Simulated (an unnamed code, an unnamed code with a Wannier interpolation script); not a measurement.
# SnS (Pnma): what limits a Wannier interpolation of GW

Aim: vary the Wannier model and the GW settings for SnS (Pnma) and see what the interpolated bands lose.

Method: maximally localised Wannier functions, PBE, plane waves, PAW, in the unnamed code.

### Step 1. The starting structure

Symmetry: Pnma, No. 62, orthorhombic system. The conventional cell has a = 11.200 Å, b = 3.987 Å, c = 4.334 Å, α = 90.00°, β = 90.00°, γ = 90.00°. Nearest to Sn lie 3 S at 2.63 to 2.67 Å. Nearest to S lie 3 Sn at 2.63 to 2.67 Å. Farther neighbours and most contacts between anions are not listed.

The cell and positions come from the Crystallography Open Database and are kept as given unless a step says otherwise. The default PAW set here is soft_2. Its files were made with PBE.

### Step 2. Wannier model on 4×8×8

Localised functions give a small Hamiltonian that interpolates between mesh points at no cost.

Contents of input.yaml:

```yaml
crystal:
  lattice:
    - [11.2, 0.0, 0.0]
    - [0.0, 3.987, 0.0]
    - [0.0, 0.0, 4.334]
  atoms:
    - { symbol: Sn, position: [0.1194, 0.25, 0.1198] }
    - { symbol: Sn, position: [0.3806, 0.75, 0.6198] }
    - { symbol: Sn, position: [0.6194, 0.25, 0.3802] }
    - { symbol: Sn, position: [0.8806, 0.75, 0.8802] }
    - { symbol: S, position: [0.8508, 0.25, 0.4793] }
    - { symbol: S, position: [0.6492, 0.75, 0.9793] }
    - { symbol: S, position: [0.3508, 0.25, 0.0207] }
    - { symbol: S, position: [0.1492, 0.75, 0.5207] }
kpoints:
  mp_grid: { grid: [2, 4, 4] }
hamiltonian:
  xc: pbe
scf:
  occupations: { method: fixed }
  n_extra_bands: 102
output:
  wannier:
    kmesh: [4, 8, 8]
    projections:
      - { species: S, l: p, shell: 3 }
      - { species: Sn, l: s, shell: 5 }
      - { species: Sn, l: p, shell: 5 }
    minimise: true
    write_hr: true
    seedname: w
    conv_tol: 1.0e-07
    max_iter: 4000
    disentanglement:
      window: [-0.03, 15.84]
      frozen_window: [-0.03, 11.8]
      conv_tol: 1.0e-08
```

Run with:

```
dft run input.yaml --threads 3 --pin off --max-ram 92160MiB --backend cuda --events-out ev --progress --plain --runs-dir out --devices 1 --max-vram 13GiB  # rebuilt from the run's record
```

Numbers of over 12 decimals in the logs are rounded to 6 here.

The log of the run:

```text
scf.n_extra_bands = 102 over 40 filled bands (N_el = 80.0): the run solves 142 bands
GPUs: using 1 of 1 available (devices: 1).
Engine: dft, x86_64-unknown-linux-gnu
Pseudopotentials: kind: paw
Pseudopotential: Sn, paw, valence charge 14, recommended cutoff 420 eV (normal), Sn.paw
Pseudopotential: S, paw, valence charge 6, recommended cutoff 420 eV (normal), S.paw
Functional definition: PBE
  parameter kappa = 0.804
  parameter beta = 0.066725
  exchange = pbe_x(kappa = kappa, mu = beta*pi^2/3)
  correlation = pbe_c(beta = beta)
device memory: the entry about to start is reckoned to put 4.8 GiB on a device that reports 56.5 GiB free (of which the cap on the GPU budget leaves the run 13.0 GiB)
GPU FFT provider: cuFFT
GPU libraries: cuBLAS 13.8.2, cuFFT 12.4.0, cuSOLVER 12.3.4
Crystal: 8 atoms, lattice volume = 193.532 Å³
Basis set: ecut = 420 eV, 3783 PW (Γ)
Bands: 142, of which v1, the nominal top of the filled ones, is band 40 counted from 1 (39 counted from 0)
Symmetry: 8 space group operations
Space group: Pnma (ITA 62), of the structure as read, at distance tolerance 5.8e-5 Å
k-points: 18 of 32
Non-local potential: Sn, projectors of the file, l = 0: 2, l = 1: 2, l = 2: 2, l = 3: 2
Non-local potential: S, projectors of the file, l = 0: 2, l = 1: 2, l = 2: 2
PAW form: soft (Blöchl's): semilocal exchange-correlation on the pseudo side does not see the compensation charge
PAW one-centre angular grid: Sn, 590 points (default); XC on 64 Gauss nodes
PAW one-centre angular grid: S, 110 points (default); XC on 64 Gauss nodes
Initial density: superposition of atomic densities (neutral atoms: chi_scale 0, normalization atom), corrected by the library's trained network
Initial wavefunctions: pseudopotential atomic-orbital guess
GPU buffer pool allocated for 60750 grid points (all kernels)
GPU transforms: local potential and band sums: pruned to the plane-wave sphere, on 75×27×30
Functional: x = pbe(κ = 0.804, μ = 0.219515), c = pbe(β = 0.066725)
SCF iter   1: F=—  HF=-27708.697295 eV  |F-HF|=—  |Δ(HF+E_count)|=         —  Δρ=1.50e-3  dr2=6.39e-3  ethr=1.77e-3  ⟨swp⟩=5.0  Hψ=8782  notcnv=0  defer=1788
preconditioner: auto → Resta (q_TF=auto, 2.355 Å⁻¹)  ε∞=1.6  [insulator: Δε(μ)=0.979 eV  Ē_g=31.160 eV  n_scr=48 (ndim 8)  ℏωp=23.9 eV  f_vac=0.000  ε∞_Penn≈1.6]
SCF iter   2: F=—  HF=-27708.694053 eV  |F-HF|=—  |Δ(HF+E_count)|=   3.24e-3  Δρ=6.61e-4  dr2=9.29e-4  ethr=7.98e-6  ⟨swp⟩=2.9  Hψ=3681  notcnv=0  defer=1794
SCF iter   3: F=—  HF=-27708.694505 eV  |F-HF|=—  |Δ(HF+E_count)|=   4.52e-4  Δρ=3.66e-4  dr2=1.37e-4  ethr=1.16e-6  ⟨swp⟩=3.0  Hψ=1576  notcnv=0  defer=1794
SCF iter   4: F=—  HF=-27708.694801 eV  |F-HF|=—  |Δ(HF+E_count)|=   2.96e-4  Δρ=1.10e-4  dr2=1.79e-5  ethr=1.71e-7  ⟨swp⟩=2.6  Hψ=1398  notcnv=0  defer=1740
SCF iter   5: F=—  HF=-27708.694846 eV  |F-HF|=—  |Δ(HF+E_count)|=   4.46e-5  Δρ=2.80e-5  dr2=1.48e-6  ethr=2.23e-8  ⟨swp⟩=3.0  Hψ=1558  notcnv=0  defer=1718
SCF iter   6: F=-27708.694846 eV  HF=-27708.694846 eV  |F-HF|=6.00e-9  |Δ(HF+E_count)|=   8.27e-7  Δρ=4.35e-6  dr2=3.84e-8  ethr=1.25e-10  ⟨swp⟩=16.4  Hψ=25152  notcnv=0
SCF 1 converged in 6 iterations: F = -27708.694846 eV  dr2 = 3.84e-8
[...]
device memory: the entry about to start is reckoned to put 5.7 GiB (of the 5.9 GiB reckoned in all, the device holds 0.2 GiB already) on a device that reports 54.1 GiB free (of which the cap on the GPU budget leaves the run 12.8 GiB)
NSCF: frozen V_eff on 18 k-points
[...]
device memory: the entry about to start is reckoned to put 5.0 GiB on a device that reports 54.2 GiB free (of which the cap on the GPU budget leaves the run 13.0 GiB)
NSCF: frozen V_eff on 79 k-points
the Wannier pass solved 79 of the 256 points of its mesh, and has the states at the others by symmetry: states obtained by the crystal's operations at points that were solved too leave a residual of 4.62e-13 eV (read by the count's bands and the next), within 1.11e-5 eV
SCF converged after 6 iterations
Free energy (F): -27708.694846 eV
Harris-Foulkes:  -27708.694846 eV  (|F-HF|=6.00e-9)
Internal energy: -27708.694846 eV  (E = F + TS)
E sigma→0 (E₀):  -27708.694846 eV
Fermi energy:    8.232190 eV
--- Per-component energies (eV) ---
  E_band       = -404.475906
  E_kinetic    = 1169.137195
  E_local      = -4299.747941  (includes V_loc(G=0)·N_el)
  E_nonlocal   = -16.122260
  E_hartree    = 2451.349294
  E_xc         = -1921.409522
  E_vxc        = -736.143989  (∫ρ·V_xc dr)
  E_paw        = -18936.430966  (= ΣΔE_a)
  E_vpaw       = -1424.297719  (= ΣTr[D̂ρ^β])
  E_aug_tail   = 0.000005  (compensation charges beyond the density's cutoff)
  E_ewald      = -6155.470652
  E_smearing   = -0.000000  (= −TS)
  E_closure    = -0.000000  (closes the sum)
  Σ components = -27708.694846   (vs F -27708.694846, Δ=0.00e0)
--- Band table (eV; the first three rows and the last of 18) ---
  k-point 0: bands = [... 36 lower, 6.3686, 7.0867, 7.4820, 7.7446, 9.2216, 11.2101, 11.2567, 11.3265, ... 98 higher]
  k-point 1: bands = [... 36 lower, 6.9298, 7.1258, 7.7107, 8.0020, 9.6840, 9.7823, 10.7687, 10.8885, ... 98 higher]
  k-point 2: bands = [... 36 lower, 7.3062, 7.3062, 8.1939, 8.1939, 9.7887, 9.7887, 10.2701, 10.2701, ... 98 higher]
  k-point 17: bands = [... 36 lower, 6.6209, 6.6209, 6.6209, 6.6209, 10.9260, 10.9260, 10.9260, 10.9260, ... 98 higher]
Wannier search: line search 1 of at most 4000: gauge-dependent spread (as the search counts it) 16.6567958 Å², largest recent change 2.7e0 Å² and fall left 1.3e-2 Å² against conv_tol 1.0e-7 Å², 0 stops escaped
```

Elapsed: 21 s, on 1 × NVIDIA H100 80GB HBM3 (shared by 6 runs) with 3 threads of AMD EPYC 7R13 (Zen 3), shared host; peak memory 1.6 GiB.

Numbers from this step:

| Item | Value |
| --- | --- |
| gauge-invariant spread | 65.70 Å² |
| diagonal spread | 0.3379 Å² |
| off-diagonal spread | 8.164 Å² |
| total spread | 74.21 Å² |
| least projectability | 0.3416 |
| localisation steps | 43 |
| disentanglement steps | 113 |
| r.m.s. interpolation error | 0.001412 eV |
| r.m.s. error near the gap | 0.001934 eV |

Near the gap the model misses directly solved bands by 1.9 meV r.m.s. and by 24 meV at most in the window tested. This tests the starting bands, not the corrections carried with them.

### Step 3. Wannier model on 2×4×4

Changes to input.yaml since step 2:

```diff
@@ -23,3 +23,3 @@
   wannier:
-    kmesh: [4, 8, 8]
+    kmesh: [2, 4, 4]
     projections:
```

The log of the run:

```text
[...]
GPUs: using 1 of 1 available (devices: 1).
[...]
GPU FFT provider: cuFFT
GPU libraries: cuBLAS 13.8.2, cuFFT 12.4.0, cuSOLVER 12.3.4
Crystal: 8 atoms, lattice volume = 193.532 Å³
Basis set: ecut = 420 eV, 3783 PW (Γ)
Bands: 142, of which v1, the nominal top of the filled ones, is band 40 counted from 1 (39 counted from 0)
Symmetry: 8 space group operations
[...]
k-points: 18 of 32
[...]
GPU buffer pool allocated for 60750 grid points (all kernels)
[...]
SCF iter   1: F=—  HF=-27708.697295 eV  |F-HF|=—  |Δ(HF+E_count)|=         —  Δρ=1.50e-3  dr2=6.39e-3  ethr=1.77e-3  ⟨swp⟩=5.0  Hψ=8782  notcnv=0  defer=1788
[...]
SCF iter   6: F=-27708.694846 eV  HF=-27708.694846 eV  |F-HF|=6.00e-9  |Δ(HF+E_count)|=   8.27e-7  Δρ=4.35e-6  dr2=3.84e-8  ethr=1.25e-10  ⟨swp⟩=16.4  Hψ=25152  notcnv=0
SCF 1 converged in 6 iterations: F = -27708.694846 eV  dr2 = 3.84e-8
[...]
NSCF: frozen V_eff on 18 k-points
[...]
SCF converged after 6 iterations
Free energy (F): -27708.694846 eV
[...]
Internal energy: -27708.694846 eV  (E = F + TS)
E sigma→0 (E₀):  -27708.694846 eV
Fermi energy:    8.232190 eV
[...]
--- Band table (eV; the first three rows and the last of 18) ---
  k-point 0: bands = [... 36 lower, 6.3686, 7.0867, 7.4820, 7.7446, 9.2216, 11.2101, 11.2567, 11.3265, ... 98 higher]
  k-point 1: bands = [... 36 lower, 6.9298, 7.1258, 7.7107, 8.0020, 9.6840, 9.7823, 10.7687, 10.8885, ... 98 higher]
  k-point 2: bands = [... 36 lower, 7.3062, 7.3062, 8.1939, 8.1939, 9.7887, 9.7887, 10.2701, 10.2701, ... 98 higher]
  k-point 17: bands = [... 36 lower, 6.6209, 6.6209, 6.6209, 6.6209, 10.9260, 10.9260, 10.9260, 10.9260, ... 98 higher]
[...]
```

Run time: 5.1 s. Hardware: 1 × NVIDIA H100 80GB HBM3 (shared by 6 runs) with 3 threads; peak memory 1.1 GiB.

This step gave:

* gauge-invariant spread: 56.51 Å²
* diagonal spread: 0.2962 Å²
* off-diagonal spread: 8.722 Å²
* total spread: 65.53 Å²
* least projectability: 0.3502
* localisation steps: 33
* disentanglement steps: 39
* r.m.s. interpolation error: 0.01571 eV
* r.m.s. error near the gap: 0.02169 eV

Near the gap the model misses directly solved bands by 21.7 meV r.m.s. and by 187 meV at most in the window tested. This tests the starting bands, not the corrections carried with them.

Frozen up to 3.50 eV; above it the model need not follow the bands. The electronic bands at the labelled points (eV, zero at the valence-band top; v1 is the highest filled band, c1 the lowest empty one):

```tsv
point	v4	v3	v2	v1	c1	c2	c3	c4
Γ	-1.93	-1.21	-0.82	-0.56	0.92	2.91	2.96	3.02
halfway	-1.99	-1.75	-0.75	-0.58	1.62	2.71	2.81	3.12
X	-2.15	-2.15	-0.65	-0.65	2.64	2.64	2.69	2.69
halfway	-1.68	-1.68	-0.55	-0.55	1.78	1.78	2.73	2.73
S	-1.11	-1.11	-1.11	-1.11	1.63	1.63	1.63	1.63
halfway	-1.11	-1.11	-1.01	-1.01	1.37	1.37	1.72	1.72
Y	-1.04	-1.04	-0.95	-0.95	1.25	1.25	1.65	1.65
halfway	-1.76	-0.86	-0.80	-0.27	1.15	1.41	2.52	2.63
Γ	-1.93	-1.21	-0.82	-0.56	0.92	2.91	2.96	3.02
halfway	-1.37	-1.18	-0.59	-0.30	1.38	1.48	2.47	2.59
Z	-1.00	-1.00	-0.11	-0.11	1.49	1.49	1.97	1.97
halfway	-0.87	-0.87	-0.08	-0.08	1.44	1.44	1.97	1.97
U	-0.79	-0.79	-0.07	-0.07	1.44	1.44	1.92	1.92
halfway	-1.73	-1.73	-1.29	-1.29	2.48	2.48	3.16	3.16
R	-1.68	-1.68	-1.68	-1.68	2.62	2.62	2.62	2.62
halfway	-2.14	-2.14	-1.50	-1.50	2.71	2.71	2.81	2.81
T	-2.43	-2.43	-1.49	-1.49	2.79	2.79	2.97	2.97
halfway	-1.59	-1.59	-0.95	-0.95	1.62	1.62	3.14	3.14
Z	-1.00	-1.00	-0.11	-0.11	1.49	1.49	1.97	1.97
jump to X	-2.15	-2.15	-0.65	-0.65	2.64	2.64	2.69	2.69
halfway	-1.19	-1.19	-0.77	-0.77	2.02	2.02	2.83	2.83
U	-0.79	-0.79	-0.07	-0.07	1.44	1.44	1.92	1.92
jump to Y	-1.04	-1.04	-0.95	-0.95	1.25	1.25	1.65	1.65
halfway	-2.23	-2.23	-0.95	-0.95	1.41	1.41	2.92	2.92
T	-2.43	-2.43	-1.49	-1.49	2.79	2.79	2.97	2.97
jump to S	-1.11	-1.11	-1.11	-1.11	1.63	1.63	1.63	1.63
```

The same for Kohn-Sham, solved directly:

```tsv
point	v4	v3	v2	v1	c1	c2	c3	c4
Γ	-1.93	-1.21	-0.82	-0.56	0.92	2.91	2.96	3.02
X	-2.15	-2.15	-0.65	-0.65	2.64	2.64	2.69	2.69
S	-1.11	-1.11	-1.11	-1.11	1.63	1.63	1.63	1.63
Y	-1.04	-1.04	-0.95	-0.95	1.25	1.25	1.65	1.65
Γ	-1.93	-1.21	-0.82	-0.56	0.92	2.91	2.96	3.02
Z	-1.00	-1.00	-0.11	-0.11	1.49	1.49	1.97	1.97
U	-0.79	-0.79	-0.07	-0.07	1.44	1.44	1.92	1.92
R	-1.68	-1.68	-1.68	-1.68	2.62	2.62	2.62	2.62
T	-2.43	-2.43	-1.49	-1.49	2.79	2.79	2.97	2.97
Z	-1.00	-1.00	-0.11	-0.11	1.49	1.49	1.97	1.97
X	-2.15	-2.15	-0.65	-0.65	2.64	2.64	2.69	2.69
U	-0.79	-0.79	-0.07	-0.07	1.44	1.44	1.92	1.92
Y	-1.04	-1.04	-0.95	-0.95	1.25	1.25	1.65	1.65
T	-2.43	-2.43	-1.49	-1.49	2.79	2.79	2.97	2.97
```

### Step 4. A faulty Wannier input

Changes to input.yaml since step 3:

```diff
@@ -33,5 +33,2 @@
     max_iter: 4000
-    disentanglement:
-      window: [-0.03, 15.84]
-      frozen_window: [-0.03, 11.8]
-      conv_tol: 1.0e-08
+    disentanglement: { window: [-0.03, 15.84] }
```

The log of the run:

```text
[...]
GPUs: using 1 of 1 available (devices: 1).
[...]
GPU FFT provider: cuFFT
GPU libraries: cuBLAS 13.8.2, cuFFT 12.4.0, cuSOLVER 12.3.4
Crystal: 8 atoms, lattice volume = 193.532 Å³
Basis set: ecut = 420 eV, 3783 PW (Γ)
Bands: 142, of which v1, the nominal top of the filled ones, is band 40 counted from 1 (39 counted from 0)
Symmetry: 8 space group operations
[...]
k-points: 18 of 32
[...]
GPU buffer pool allocated for 60750 grid points (all kernels)
[...]
SCF iter   1: F=—  HF=-27708.697295 eV  |F-HF|=—  |Δ(HF+E_count)|=         —  Δρ=1.50e-3  dr2=6.39e-3  ethr=1.77e-3  ⟨swp⟩=5.0  Hψ=8782  notcnv=0  defer=1788
[...]
SCF iter   6: F=-27708.694846 eV  HF=-27708.694846 eV  |F-HF|=6.00e-9  |Δ(HF+E_count)|=   8.27e-7  Δρ=4.35e-6  dr2=3.84e-8  ethr=1.25e-10  ⟨swp⟩=16.4  Hψ=25152  notcnv=0
SCF 1 converged in 6 iterations: F = -27708.694846 eV  dr2 = 3.84e-8
[...]
SCF converged after 6 iterations
Free energy (F): -27708.694846 eV
[...]
Internal energy: -27708.694846 eV  (E = F + TS)
E sigma→0 (E₀):  -27708.694846 eV
Fermi energy:    8.232190 eV
[...]
--- Band table (eV; the first three rows and the last of 18) ---
  k-point 0: bands = [... 36 lower, 6.3686, 7.0867, 7.4820, 7.7446, 9.2216, 11.2101, 11.2567, 11.3265, ... 98 higher]
  k-point 1: bands = [... 36 lower, 6.9298, 7.1258, 7.7107, 8.0020, 9.6840, 9.7823, 10.7687, 10.8885, ... 98 higher]
  k-point 2: bands = [... 36 lower, 7.3062, 7.3062, 8.1939, 8.1939, 9.7887, 9.7887, 10.2701, 10.2701, ... 98 higher]
  k-point 17: bands = [... 36 lower, 6.6209, 6.6209, 6.6209, 6.6209, 10.9260, 10.9260, 10.9260, 10.9260, ... 98 higher]
[...]
```

The job ended after 8.5 s (1 × NVIDIA H100 80GB HBM3 (shared by 6 runs) with 3 threads; peak memory 1.1 GiB).

This step gave:

| Item | Value |
| --- | --- |
| gauge-invariant spread | 54.18 Å² |
| diagonal spread | 0.1693 Å² |
| off-diagonal spread | 7.558 Å² |
| total spread | 61.91 Å² |
| least projectability | 0.3560 |
| localisation steps | 33 |
| disentanglement steps | 84 |
| r.m.s. interpolation error | 0.09191 eV |
| r.m.s. error near the gap | 0.1387 eV |

[end of part 1 of 2]

[Paths, hosts, dates, memory and timing lines, banners, echoed tables and standing remarks are left out of the program output.]

[Logs are printed without paths, hosts, clocks, repeated set-up lines and the standing remarks that a program may print on its own settings, such as how far it seeks lower states.]

[Runs of the session that timed out or met a known fault of the program may be left out.]

[Hosts, paths, dates, database ids (printed as entryN), source tags and the programs' standing remarks are cut or masked in the printed files.]
